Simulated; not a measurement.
# GeS (Pnma): a band-gap study from PBE to G0W0 at the band limit

The study climbs from cheap functionals to G0W0 on GeS (Pnma) and then asks what each convergence step is worth.

Method: density functionals, hybrids, G0W0, plane waves, PAW.

**Experimental background.**

- Gap 1.78 eV: optical gap: neutral exciton X, direct transition at Gamma, polarized along armchair; exciton binding not added; photoluminescence and reflectance contrast; 5 K; bulk crystal (“Anisotropic Optical and Vibrational Properties of GeS”, 2021, pmc:8624986).

- Gap 1.778 eV: optical gap: free neutral exciton (X) energy extrapolated to 0 K, armchair polarized, from PL; temperature-dependent photoluminescence, O'Donnell fit; 0 K; bulk crystal (about 50 nm thick flake encapsulated in h-BN) (“Optical properties of orthorhombic germanium sulfide: Unveiling the Anisotropic Nature of Wannier Exciton”, 2023, arxiv:2305.00174).

Report form: the programs' logs are mostly left out.

In doubt: masses and optical values from hybrid runs of this build are listed as unsure (step 12), which bears on the screening that GW takes from such a start.

## 1. Set-up

Symmetry: Pnma, No. 62, orthorhombic system. Conventional cell: a = 10.481 Å, b = 3.646 Å, c = 4.299 Å, α = 90.00°, β = 90.00°, γ = 90.00°. Nearest to Ge lie 3 S at 2.44 to 2.45 Å. S has 3 Ge at 2.44 to 2.45 Å nearest. Farther neighbours and most contacts between anions are not listed.

The cell and positions come from the Crystallography Open Database and are kept as given unless a step says otherwise. The default PAW set here is soft_2. Its files were made with PBE.

## 2. PBE bands

The cheap functional maps the bands first; the places of the edges decide which points the dearer methods must see.

This step: DFT, PBE, plane waves, PAW.

Input file input.yaml:

```yaml
crystal:
  lattice:
    - [10.481, 0.0, 0.0]
    - [0.0, 3.646, 0.0]
    - [0.0, 0.0, 4.299]
  atoms:
    - { symbol: Ge, position: [0.1221, 0.25, 0.1277] }
    - { symbol: Ge, position: [0.3779, 0.75, 0.6277] }
    - { symbol: Ge, position: [0.6221, 0.25, 0.3723] }
    - { symbol: Ge, position: [0.8779, 0.75, 0.8723] }
    - { symbol: S, position: [0.8495, 0.25, 0.5023] }
    - { symbol: S, position: [0.6505, 0.75, 0.0023] }
    - { symbol: S, position: [0.3495, 0.25, 0.9977] }
    - { symbol: S, position: [0.1505, 0.75, 0.4977] }
kpoints:
  mp_grid: { grid: [2, 6, 6] }
  band_path:
    path:
      - [[0.0, 0.0, 0.0], [0.5, 0.0, 0.0], [0.5, 0.5, 0.0], [0.0, 0.5, 0.0], [0.0, 0.0, 0.0], [0.0, 0.0, 0.5], [0.5, 0.0, 0.5], [0.5, 0.5, 0.5], [0.0, 0.5, 0.5], [0.0, 0.0, 0.5]]
      - [[0.5, 0.0, 0.0], [0.5, 0.0, 0.5]]
      - [[0.0, 0.5, 0.0], [0.0, 0.5, 0.5]]
      - [[0.5, 0.5, 0.0], [0.5, 0.5, 0.5]]
    npoints: 10
hamiltonian:
  xc: pbe
scf:
  occupations: { method: fermi_dirac, width: 0.02 }
  n_extra_bands: 6
output:
  eigenvalues: true
  write_density: true
  write_potential: true
  elf: true
  volumetric_format: npy
```

Started as:

```sh
$ dft run input.yaml --threads 2 --pin off --max-ram 92160MiB --backend cuda --events-out ev --progress --plain --runs-dir out --devices 1 --max-vram 13GiB  # rebuilt from the run's record
```

Wall time 7.4 s (1 × NVIDIA H100 80GB HBM3 (shared by 6 runs) with 2 threads of AMD EPYC 7R13 (Zen 3), shared host); peak memory 1 GiB.

This step gave:

- filled bands: 40
- gap: 1.123 eV
- valence top at: k = (0.000, 0.000, 0.300)
- conduction bottom at: Γ
- least direct gap: 1.126 eV

The gap is indirect, with the least direct gap 0.004 eV higher.

The electronic bands at the labelled points (eV, zero at the top of the highest nominally filled band):

| point | band 37 | band 38 | band 39 | band 40 | band 41 | band 42 | band 43 | band 44 |
| --- | --- | --- | --- | --- | --- | --- | --- | --- |
| Γ | -1.67 | -0.85 | -0.84 | 0.00 | 1.12 | 2.57 | 2.78 | 3.05 |
| halfway | -1.74 | -1.44 | -0.68 | -0.10 | 1.77 | 2.47 | 2.62 | 2.93 |
| X | -1.91 | -1.91 | -0.37 | -0.37 | 2.41 | 2.41 | 2.62 | 2.62 |
| halfway | -1.72 | -1.72 | -0.45 | -0.45 | 1.86 | 1.86 | 2.93 | 2.93 |
| S | -1.48 | -1.48 | -1.48 | -1.48 | 1.83 | 1.83 | 1.83 | 1.83 |
| halfway | -1.48 | -1.48 | -1.30 | -1.30 | 1.68 | 1.68 | 1.72 | 1.72 |
| Y | -1.45 | -1.45 | -1.11 | -1.11 | 1.56 | 1.56 | 1.59 | 1.59 |
| halfway | -1.86 | -0.80 | -0.59 | -0.34 | 1.54 | 1.58 | 2.35 | 2.99 |
| Γ | -1.67 | -0.85 | -0.84 | 0.00 | 1.12 | 2.57 | 2.78 | 3.05 |
| halfway | -1.62 | -1.04 | -0.26 | -0.09 | 1.52 | 1.90 | 2.45 | 2.79 |
| Z | -0.96 | -0.96 | -0.19 | -0.19 | 1.73 | 1.73 | 2.60 | 2.60 |
| halfway | -0.81 | -0.81 | -0.20 | -0.20 | 1.71 | 1.71 | 2.52 | 2.52 |
| U | -0.73 | -0.73 | -0.22 | -0.22 | 1.71 | 1.71 | 2.46 | 2.46 |
| halfway | -1.48 | -1.48 | -1.17 | -1.17 | 2.99 | 2.99 | 3.66 | 3.66 |
| R | -1.44 | -1.44 | -1.44 | -1.44 | 2.84 | 2.84 | 2.84 | 2.84 |
| halfway | -1.88 | -1.88 | -1.32 | -1.32 | 2.94 | 2.94 | 3.12 | 3.12 |
| T | -2.18 | -2.18 | -1.38 | -1.38 | 3.15 | 3.15 | 3.33 | 3.33 |
| halfway | -1.51 | -1.51 | -0.68 | -0.68 | 2.08 | 2.08 | 3.58 | 3.58 |
| Z | -0.96 | -0.96 | -0.19 | -0.19 | 1.73 | 1.73 | 2.60 | 2.60 |
| jump to X | -1.91 | -1.91 | -0.37 | -0.37 | 2.41 | 2.41 | 2.62 | 2.62 |
| halfway | -1.17 | -1.17 | -0.63 | -0.63 | 2.24 | 2.24 | 2.68 | 2.68 |
| U | -0.73 | -0.73 | -0.22 | -0.22 | 1.71 | 1.71 | 2.46 | 2.46 |
| jump to Y | -1.45 | -1.45 | -1.11 | -1.11 | 1.56 | 1.56 | 1.59 | 1.59 |
| halfway | -2.11 | -2.11 | -0.89 | -0.89 | 1.71 | 1.71 | 3.11 | 3.11 |
| T | -2.18 | -2.18 | -1.38 | -1.38 | 3.15 | 3.15 | 3.33 | 3.33 |
| jump to S | -1.48 | -1.48 | -1.48 | -1.48 | 1.83 | 1.83 | 1.83 | 1.83 |

Valence density in the ac plane at fractional y = 0.250, with atoms of Ge and S within 0.2 Å of it. It is the smooth field of the valence electrons, not physical close to the nuclei.

Ten steps, logarithmic in the rise over the least value, from '0' (0 e/Å³) to '9' (38 e/Å³), each cell a mean:
```
00121111222221000000000000000
00000001122210000000000000000
00000000011100000000000111100
00000000000000000000001222210
00000000000000001121112222210
00000000000000012564112212210
00000000000000013897212222210
00122100000000012685211122100
01577311112110001222100000000
02699411222221000000000000000
01365212221221000000000000000
```
Columns run along a (10.5 Å), rows up along c (4.3 Å). Atoms in or near the plane, at fractional coordinates: Ge at (0.12, 0.13), Ge at (0.62, 0.37), S at (0.85, 0.50), S at (0.35, 0.00).

ELF in the ac plane at fractional y = 0.250, with atoms of Ge and S within 0.2 Å of it. It is the smooth field of the valence electrons, not physical close to the nuclei.

Ten even steps from '_' (0.02) to '@' (0.90), each cell a mean:
```
++####++++====%%%%++::**@@##::__________________________..
..++****==::::**%%%%%%%%##==..______________..::----..____
____....______::++####**==..____......____..==######++--__
________________..----::..____--****++--::==##%%%%%%%%**::
____________________________::####**++====**%%##::--%%%%++
..____......______________..==##**::..::==**@@##..::%%@@**
__..::::::::..______..____..==**==______--++%%@@##%%@@@@==
::------::::....--++****--..::++==..__..::--**%%@@@@@@**::
==++::____::--++##@@@@@@%%==..::----::::::..::==****==::..
**++::____::==##@@%%##@@@@##::..::::::::..______....____::
##**==....--++%%@@--__++@@%%--____......________________::
```
Columns run along a (10.5 Å), rows up along c (4.3 Å). Atoms in or near the plane, at fractional coordinates: Ge at (0.12, 0.13), Ge at (0.62, 0.37), S at (0.85, 0.50), S at (0.35, 0.00).

## 3. LDA

A second semilocal functional shows how much of the gap hangs on that choice alone.

This step: DFT, LDA, plane waves, PAW.

Input file input.yaml:

```yaml
crystal:
  lattice:
    - [10.481, 0.0, 0.0]
    - [0.0, 3.646, 0.0]
    - [0.0, 0.0, 4.299]
  atoms:
    - { symbol: Ge, position: [0.1221, 0.25, 0.1277] }
    - { symbol: Ge, position: [0.3779, 0.75, 0.6277] }
    - { symbol: Ge, position: [0.6221, 0.25, 0.3723] }
    - { symbol: Ge, position: [0.8779, 0.75, 0.8723] }
    - { symbol: S, position: [0.8495, 0.25, 0.5023] }
    - { symbol: S, position: [0.6505, 0.75, 0.0023] }
    - { symbol: S, position: [0.3495, 0.25, 0.9977] }
    - { symbol: S, position: [0.1505, 0.75, 0.4977] }
kpoints:
  mp_grid: { grid: [2, 6, 6] }
  band_path:
    path:
      - [0.0, 0.0, 0.0]
      - [0.5, 0.0, 0.0]
      - [0.5, 0.5, 0.0]
      - [0.0, 0.5, 0.0]
      - [0.0, 0.0, 0.5]
      - [0.5, 0.0, 0.5]
      - [0.5, 0.5, 0.5]
      - [0.0, 0.5, 0.5]
      - [0.0, 0.0, 0.3]
    npoints: 1
hamiltonian:
  xc: lda
scf:
  occupations: { method: fixed }
  n_extra_bands: 6
output:
  eigenvalues: true
```

The job ended after 3.8 s (1 × NVIDIA H100 80GB HBM3 (shared by 6 runs) with 2 threads; peak memory 0.93 GiB).

Numbers from this step:

| Item | Value |
| --- | --- |
| gap | 1.039 eV |
| valence top at | Γ |
| conduction bottom at | Γ |
| least direct gap | 1.039 eV |

The gap stands −0.08 eV against PBE, and the valence top moves to Γ.

## 4. PBEsol

This step: DFT, PBEsol, plane waves, PAW.

input.yaml: that of step 3 with these lines changed.

```diff
@@ -29,3 +29,3 @@
 hamiltonian:
-  xc: lda
+  xc: pbesol
 scf:
@@ -35 +35,5 @@
   eigenvalues: true
+  write_density: true
+  write_potential: true
+  elf: true
+  volumetric_format: npy
```

The job ended after 6.6 s (1 × NVIDIA H100 80GB HBM3 (shared by 6 runs) with 2 threads; peak memory 0.99 GiB; 5.3 s of CPU time).

This step gave:

- gap: 1.048 eV
- valence top at: k = (0.000, 0.000, 0.300)
- conduction bottom at: Γ
- least direct gap: 1.051 eV

The gap stands −0.08 eV against PBE.

## 5. PBE+SOC

Spin-orbit coupling can split or shift the edges; a non-collinear run measures by how much.

This step: DFT, PBE with spin-orbit coupling, plane waves, PAW.

input.yaml: that of step 4 with these lines changed.

```diff
@@ -29,11 +29,10 @@
 hamiltonian:
-  xc: pbesol
+  xc: pbe
 scf:
-  occupations: { method: fixed }
-  n_extra_bands: 6
+  occupations: { method: fermi_dirac, width: 0.02 }
+  n_extra_bands: 12
+magnetization:
+  noncollinear: true
+  spin_orbit: true
 output:
   eigenvalues: true
-  write_density: true
-  write_potential: true
-  elf: true
-  volumetric_format: npy
```

Elapsed: 8.3 s, on 1 × NVIDIA H100 80GB HBM3 (shared by 6 runs) with 2 threads; peak memory 1.1 GiB; 5.7 s of CPU time.

This step gave:

| Quantity | Value |
| --- | --- |
| gap | 1.118 eV |
| valence top at | k = (0.000, 0.000, 0.300) |
| conduction bottom at | Γ |
| least direct gap | 1.122 eV |

The gap is that of PBE.

## 6. HSE06

HSE06 mixes in a quarter of exact exchange at short range. Exchange couples all pairs of k points, which makes a full band path dear, so levels are read on the mesh and at chosen points.

This step: DFT, HSE06, plane waves, PAW.

input.yaml: that of step 5 with these lines changed.

```diff
@@ -15,3 +15,3 @@
 kpoints:
-  mp_grid: { grid: [2, 6, 6] }
+  mp_grid: { grid: [2, 4, 4] }
   band_path:
@@ -29,9 +29,6 @@
 hamiltonian:
-  xc: pbe
+  xc: hse06
 scf:
-  occupations: { method: fermi_dirac, width: 0.02 }
-  n_extra_bands: 12
-magnetization:
-  noncollinear: true
-  spin_orbit: true
+  occupations: { method: fixed }
+  n_extra_bands: 6
 output:
```

Wall time 29 s (1 × NVIDIA H100 80GB HBM3 (shared by 6 runs) with 2 threads); peak memory 1.4 GiB; 36 s of CPU time.

This step gave:

- gap: 1.669 eV
- valence top at: k = (0.000, 0.000, 0.300)
- conduction bottom at: Γ
- least direct gap: 1.709 eV

The gap stands +0.55 eV against PBE.

## 7. PBE0

PBE0 keeps its quarter of exact exchange at all distances, which suits crystals with ε∞ near 4 best.

This step: DFT, PBE0, plane waves, PAW.

input.yaml: that of step 6 with these lines changed.

```diff
@@ -29,3 +29,3 @@
 hamiltonian:
-  xc: hse06
+  xc: pbe0
 scf:
```

Wall time 36 s (1 × NVIDIA H100 80GB HBM3 (shared by 6 runs) with 2 threads); peak memory 1.4 GiB.

This step gave:

```yaml
gap: 2.301 eV
valence_top_at: k = (0.000, 0.000, 0.300)
conduction_bottom_at: Γ
least_direct_gap: 2.384 eV
```

The gap stands +1.18 eV against PBE.

## 8. Dielectric tensor

ε∞ sets how strongly the crystal screens. Perturbation theory gives it with local fields and without a sum over empty bands.

This step: dielectric response by perturbation theory, PBE, plane waves, PAW.

input.yaml: that of step 7 with these lines changed.

```diff
@@ -15,21 +15,7 @@
 kpoints:
-  mp_grid: { grid: [2, 4, 4] }
-  band_path:
-    path:
-      - [0.0, 0.0, 0.0]
-      - [0.5, 0.0, 0.0]
-      - [0.5, 0.5, 0.0]
-      - [0.0, 0.5, 0.0]
-      - [0.0, 0.0, 0.5]
-      - [0.5, 0.0, 0.5]
-      - [0.5, 0.5, 0.5]
-      - [0.0, 0.5, 0.5]
-      - [0.0, 0.0, 0.3]
-    npoints: 1
+  mp_grid: { grid: [2, 6, 6] }
 hamiltonian:
-  xc: pbe0
+  xc: pbe
 scf:
   occupations: { method: fixed }
-  n_extra_bands: 6
-output:
-  eigenvalues: true
+dielectric: {}
```

Run time: 65 s. Hardware: 1 × NVIDIA H100 80GB HBM3 (shared by 6 runs) with 2 threads; peak memory 5.1 GiB; 78 s of CPU time.

This step gave:

```
stated error of ε∞ : 0.064
```

One over ε∞ averages 0.08, well under the quarter of exact exchange in PBE0, which by this rule of thumb may open the gap too far.

High-frequency dielectric tensor:

```
13.41  0.00  0.00
 0.00 13.57  0.00
 0.00  0.00 12.54
```

## 9. G0W0, 2×4×4 mesh, 173 empty bands, screening to 60 eV

Now the one-shot GW correction: screening in the RPA, then the self-energy of the levels asked for.

This step: G0W0 on PBE, plane waves, PAW.

input.yaml: that of step 8 with these lines changed.

```diff
@@ -15,3 +15,3 @@
 kpoints:
-  mp_grid: { grid: [2, 6, 6] }
+  mp_grid: { grid: [2, 4, 4] }
 hamiltonian:
@@ -20,2 +20,7 @@
   occupations: { method: fixed }
-dielectric: {}
+gw:
+  n_empty_bands: 173
+  ecut_chi: 60
+  qp_bands: [v2, c2]
+  qp_kpoints: band_edges
+  screening: { model: contour_deformation }
```

The job ended after 14 s (1 × NVIDIA H100 80GB HBM3 (shared by 6 runs) with 2 threads; peak memory 1.4 GiB; 21 s of CPU time).

This step gave:

```
bands summed                                 : 213
RPA ε∞ on this mesh (eigenvalues)            : 11.13, 11.68, 16.09
plane waves in the screening matrix          : 185
G0W0 gap on the mesh                         : 1.419 eV
k of the valence top                         : 0, 0, 0
k of the conduction bottom                   : 0, 0, 0
starting gap on the mesh                     : 1.127 eV
least direct G0W0 gap on the computed points : 1.419 eV
```

The gap on the mesh goes from 1.13 eV to 1.42 eV, a correction of +0.29 eV. Between the two edge states, bare exchange in place of the xc potential would open the gap by 5.19 eV, and correlation takes back 4.90 eV.

## 10. G0W0, 2×4×4 mesh, 490 empty bands, screening to 120 eV

Another rung: the empty bands reach about as high as the screening cutoff, so the two stay in balance.

input.yaml: that of step 9 with these lines changed.

```diff
@@ -21,4 +21,4 @@
 gw:
-  n_empty_bands: 173
-  ecut_chi: 60
+  n_empty_bands: 490
+  ecut_chi: 120
   qp_bands: [v2, c2]
```

Elapsed: 30 s, on 1 × NVIDIA H100 80GB HBM3 (shared by 6 runs) with 2 threads; peak memory 2.4 GiB; 46 s of CPU time.

Numbers from this step:

```yaml
bands_summed: 530
rpa_eps_infinity_on_this_mesh_eigenvalues: 11.06, 11.59, 16.03
plane_waves_in_the_screening_matrix: 487
g0w0_gap_on_the_mesh: 1.529 eV
k_of_the_valence_top: 0, 0, 0
k_of_the_conduction_bottom: 0, 0, 0
starting_gap_on_the_mesh: 1.127 eV
least_direct_g0w0_gap_on_the_computed_points: 1.529 eV
```

Against the run with 2×4×4 mesh, 173 empty bands, screening to 60 eV, the gap moves by +0.11 eV.

## 11. G0W0, 2×4×4 mesh, 1055 empty bands, screening to 200 eV

input.yaml: that of step 10 with these lines changed.

```diff
@@ -21,4 +21,4 @@
 gw:
-  n_empty_bands: 490
-  ecut_chi: 120
+  n_empty_bands: 1055
+  ecut_chi: 200.0
   qp_bands: [v2, c2]
```

It took 69 s on 1 × NVIDIA H100 80GB HBM3 (shared by 6 runs) with 2 threads; peak memory 5.1 GiB; 2 min of CPU time.

This step gave:

* bands summed: 1095
* RPA ε∞ on this mesh (eigenvalues): 11.05, 11.57, 16.02
* plane waves in the screening matrix: 1057
* q-points in the mesh: 32
* G0W0 gap on the mesh: 1.600 eV
* k of the valence top: 0, 0, 0
* k of the conduction bottom: 0, 0, 0
* starting gap on the mesh: 1.127 eV
* Z at the valence top: 0.7473
* Z at the conduction bottom: 0.7741
* least direct G0W0 gap on the computed points: 1.600 eV

Against the run with 2×4×4 mesh, 490 empty bands, screening to 120 eV, the gap moves by +0.07 eV.

Limits: finite bands, cutoff and mesh; no spin-orbit coupling; coarse k mesh. v1 is the top filled band, c1 the lowest empty one. Levels before and after the correction, in eV, zero at the valence-band top of each column:

```csv
,conduction bottom,valence top
Kohn-Sham,1.13,0.00
G0W0,1.60,0.00
```

|  | level | occupation | energy (eV) |
| --- | --- | --- | --- |
| Kohn-Sham | Γ v2 | 2 | -0.841 |
| Kohn-Sham | Γ v1 | 2 | 0.000 |
| Kohn-Sham | Γ c1 | 0 | 1.127 |
| Kohn-Sham | Γ c2 | 0 | 2.579 |
| G0W0 | Γ v2 | 2 | -0.902 |
| G0W0 | Γ v1 | 2 | 0.000 |
| G0W0 | Γ c1 | 0 | 1.600 |
| G0W0 | Γ c2 | 0 | 3.072 |

How the two edges are built up, in eV (the quasiparticle level is the starting level plus Σx plus Σc less Vxc):

```csv
run,edge,start,Σx,Σc,Vxc,Z,QP
213 bands,valence top,7.57,-17.00,1.57,-15.47,0.75,7.61
213 bands,conduction bottom,8.69,-8.51,-3.33,-12.17,0.78,9.03
530 bands,valence top,7.57,-17.00,1.19,-15.47,0.75,7.22
530 bands,conduction bottom,8.69,-8.51,-3.60,-12.17,0.77,8.75
1095 bands,valence top,7.57,-17.00,1.00,-15.47,0.75,7.04
1095 bands,conduction bottom,8.69,-8.51,-3.72,-12.17,0.77,8.64
```

## 12. G0W0@HSE06, 2×4×4 mesh, 1055 empty bands, screening to 200 eV

One-shot GW remembers its start. Another functional's orbitals and levels show by how much.

This step: G0W0 on HSE06, plane waves, PAW.

input.yaml: that of step 11 with these lines changed.

```diff
@@ -17,3 +17,3 @@
 hamiltonian:
-  xc: pbe
+  xc: hse06
 scf:
```

Elapsed: 4.4 min, on 1 × NVIDIA H100 80GB HBM3 (shared by 6 runs) with 2 threads; peak memory 5.5 GiB.

Numbers from this step:

| Item | Value |
| --- | --- |
| bands summed | 1095 |
| RPA ε∞ on this mesh (eigenvalues) | 8.674, 9.089, 11.11 |
| plane waves in the screening matrix | 1057 |
| G0W0 gap on the mesh | 1.863 eV |
| k of the valence top | 0, 0, 0 |
| k of the conduction bottom | 0, 0, 0 |
| starting gap on the mesh | 1.710 eV |
| least direct G0W0 gap on the computed points | 1.863 eV |

Against the run with 2×4×4 mesh, 1055 empty bands, screening to 200 eV on PBE, the gap moves by +0.26 eV, while the start moved by +0.58 eV.

(Continued in part 2 of 2.)

[Paths, hosts, dates, memory and timing lines, banners, echoed tables and standing remarks are left out of the program output.]

[Logs are printed without paths, hosts, clocks, repeated set-up lines and the standing remarks that a program may print on its own settings, such as how far it seeks lower states.]

[Runs of the session that timed out or met a known fault of the program may be left out.]

[Cells called generated may have been cut or substituted from an entry of the Crystallography Open Database or the Materials Project.]

[Hosts, paths, dates, database ids (printed as entryN), source tags and the programs' standing remarks are cut or masked in the printed files.]
